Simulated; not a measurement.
## MgSe (Fm-3m): heat capacity C_V against temperature, fitted and tested on a withheld row

The database entry behind the starting cell differs from later determinations by our own check (0.1 to 0.3 % short, probably kX units), so it need not match the best structure at ambient conditions.

System: MgSe (Fm-3m), 1 Mg and 1 Se in the cell. Cell as run: a = 3.895, b = 3.895, c = 3.895 Å, angles 60.0, 60.0, 60.0°, 2 atoms. From the study “Lattice dynamics of MgSe (Fm-3m)”.

Method: DFT PBE, scalar-relativistic, plane waves, PAW. Settings shared by all rows: cutoff 420 eV, 12×12×12 k-mesh, 4×4×4 q-mesh, fixed occupations. Without the field, the optical modes at Γ form one degenerate level at 172 cm⁻¹. With the macroscopic field of the longitudinal modes the top of the zone-centre spectrum lies at 298 cm⁻¹, against 172 cm⁻¹ without it. These are harmonic frequencies at zero temperature: anharmonic shifts, linewidths and thermal expansion are left out.

Harmonic thermodynamic functions per atom, from the density of states. Interpolated from a 4×4×4 q mesh.

Computed values, one withheld:

```
temperature (K)  heat capacity C_V (J/mol-atom/K)
              0                              0.00
             50                              7.36
            100                             16.50
            200                                 ?
            300                             23.65
            400                             24.20
            500                             24.46
            600                             24.61
            700                             24.70
            800                             24.75
            900                             24.79
           1000                             24.82
```

Fit the rows given and predict the heat capacity C_V at temperature = 200 K.

**Law.** At high temperature the harmonic heat capacity approaches 3R as C_V = 3R (1 − Θ²/20T² + b/T⁴), a parabola in 1/T², with Θ the second-moment Debye temperature. Only rows above 0.85 × 3R are used. In symbols, C_V = c0 + c1 w + c2 w², w = 10⁴/T², with heat capacity C_V in J/mol-atom/K.

**Fit.** Least squares on 8 rows gives c0 = 24.9412, c1 = -12.1522 and c2 = 4.7642.

| temperature (K) | w | computed | fit | computed − fit |
| --- | --- | --- | --- | --- |
| 300 | 0.11111 | 23.65 | 23.650 | 0.000 |
| 400 | 0.0625 | 24.20 | 24.200 | 0.000 |
| 500 | 0.04 | 24.46 | 24.463 | -0.003 |
| 600 | 0.027778 | 24.61 | 24.607 | 0.003 |
| 700 | 0.020408 | 24.70 | 24.695 | 0.005 |
| 800 | 0.015625 | 24.75 | 24.752 | -0.002 |
| 900 | 0.012346 | 24.79 | 24.792 | -0.002 |
| 1000 | 0.01 | 24.82 | 24.820 | 0.000 |

The intercept, 24.94, stands against 3R = 24.94 J/(mol K). From the linear term, Θ = √(−20 × 10⁴ c1 / c0) = 312 K.

**Prediction.** At temperature = 200 K, w = 0.25, so the law predicts 22.201 J/mol-atom/K. The computed value is 22.20 J/mol-atom/K, within one unit of its last digit of the prediction. The row lies beyond the fitted rows, so this is an extrapolation. The miss is of the size of the rounding of the printed values.

Run time: 3.5 min on 4 threads of Arm Neoverse V2, shared host (DFPT phonons, PBE, MgSe, 2 atoms, k-mesh 12×12×12, cutoff 420 eV, q-mesh 4×4×4).

[Logs are printed without paths, hosts, clocks, repeated set-up lines and the standing remarks that a program may print on its own settings, such as how far it seeks lower states.]

[Hosts, paths, dates, database ids (printed as entryN), source tags and the programs' standing remarks are cut or masked in the printed files.]
